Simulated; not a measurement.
### Angle-resolved view of the (211) face of bcc W (12-atom slab)

The cell holds 12 atoms: 12 W. Its edges and angles: a = 5.248 Å, b = 7.076 Å, c = 30.212 Å, α = 90.0°, β = 90.0°, γ = 160.7°. It derives from W. How the cell was made: stoichiometric; both faces alike.; then relaxed. Regions: L1, 1 atom (1 W); L2, 1 atom (1 W); L3, 1 atom (1 W); mid, 2 atoms (2 W); rest, 7 atoms (7 W). Vacuum lies along c.

```xyz
12
Lattice="5.2480 0.0000 0.0000 -6.6793 2.3373 0.0000 0.0000 0.0000 30.2118" Properties=species:S:1:pos:R:3
W    -0.1605    0.2621   22.0149
W     2.2549    0.6027   20.9278
W    -0.5851    0.9555   19.6231
W    -3.4515    1.3512   18.3445
W    -1.0735    1.7530   17.0439
W    -3.9360    2.1425   15.7519
W    -0.1193    0.1948   14.4599
W     2.2662    0.5843   13.1679
W    -0.6038    0.9861   11.8673
W    -3.4702    1.3818   10.5886
W    -1.0622    1.7346    9.2840
W    -3.8948    2.0752    8.1969
```

```yaml
method: DFT, PBEsol, plane-wave PAW, default files, scalar-relativistic
program: unnamed code
settings_of_one_run: cutoff 420 eV, 22×22×1 k-mesh, Fermi-Dirac occupations, smearing width 0.05 eV, photon energies (21.2, 40.8, 150, 1486.7, 9251.7) eV, gaussian fwhm 0.6 eV, lorentzian fwhm at zero 0.2 eV, lorentzian slope 0.08 eV per eV, sample temperature 20 K, light unpolarised, analyser angle 54.7 deg from the beam (unpolarised) or the polarisation (linear), emission gaussian fwhm 0.5 eV, emission angle 75 deg from the normal, DOS method Gaussian, spectral half width 0.2 eV, supercell matrix ([1, 0, 0], [0, 1, 0], [0, 0, 1]), paw
cost: 2 runs, 7.5 min in all on 4 threads of Arm Neoverse V1, shared host (the runs of this entry)
notes: The program’s warnings: gradients without spin orbit and xc potential rough in thin density. Spin–orbit coupling is left out, which matters for the heavy atoms here.
work_function: 4.41 eV
w_5d_centre_of_the_filled_part_above_minus_10_ev_from_the_plotted_curve_middle: -3.17 eV
w_5d_centre_of_the_filled_part_above_minus_10_ev_from_the_plotted_curve_layer_1: -2.34 eV
w_5d_centre_of_the_filled_part_above_minus_10_ev_from_the_plotted_curve_layer_3: -3.37 eV
```

The Fermi level of the (211) face of bcc W (12-atom slab) lies 4.41 eV below the vacuum. Only the strongest levels a point were stored, too few to count surface states.

[Logs are printed without paths, hosts, clocks, repeated set-up lines and the standing remarks that a program may print on its own settings, such as how far it seeks lower states.]

[Hosts, paths, dates, database ids (printed as entryN), source tags and the programs' standing remarks are cut or masked in the printed files.]

[Maps of the electrostatic potential energy from the program leave out the sawtooth potential of an applied field or a dipole correction, so their vacuum need not be flat; work functions include it.]
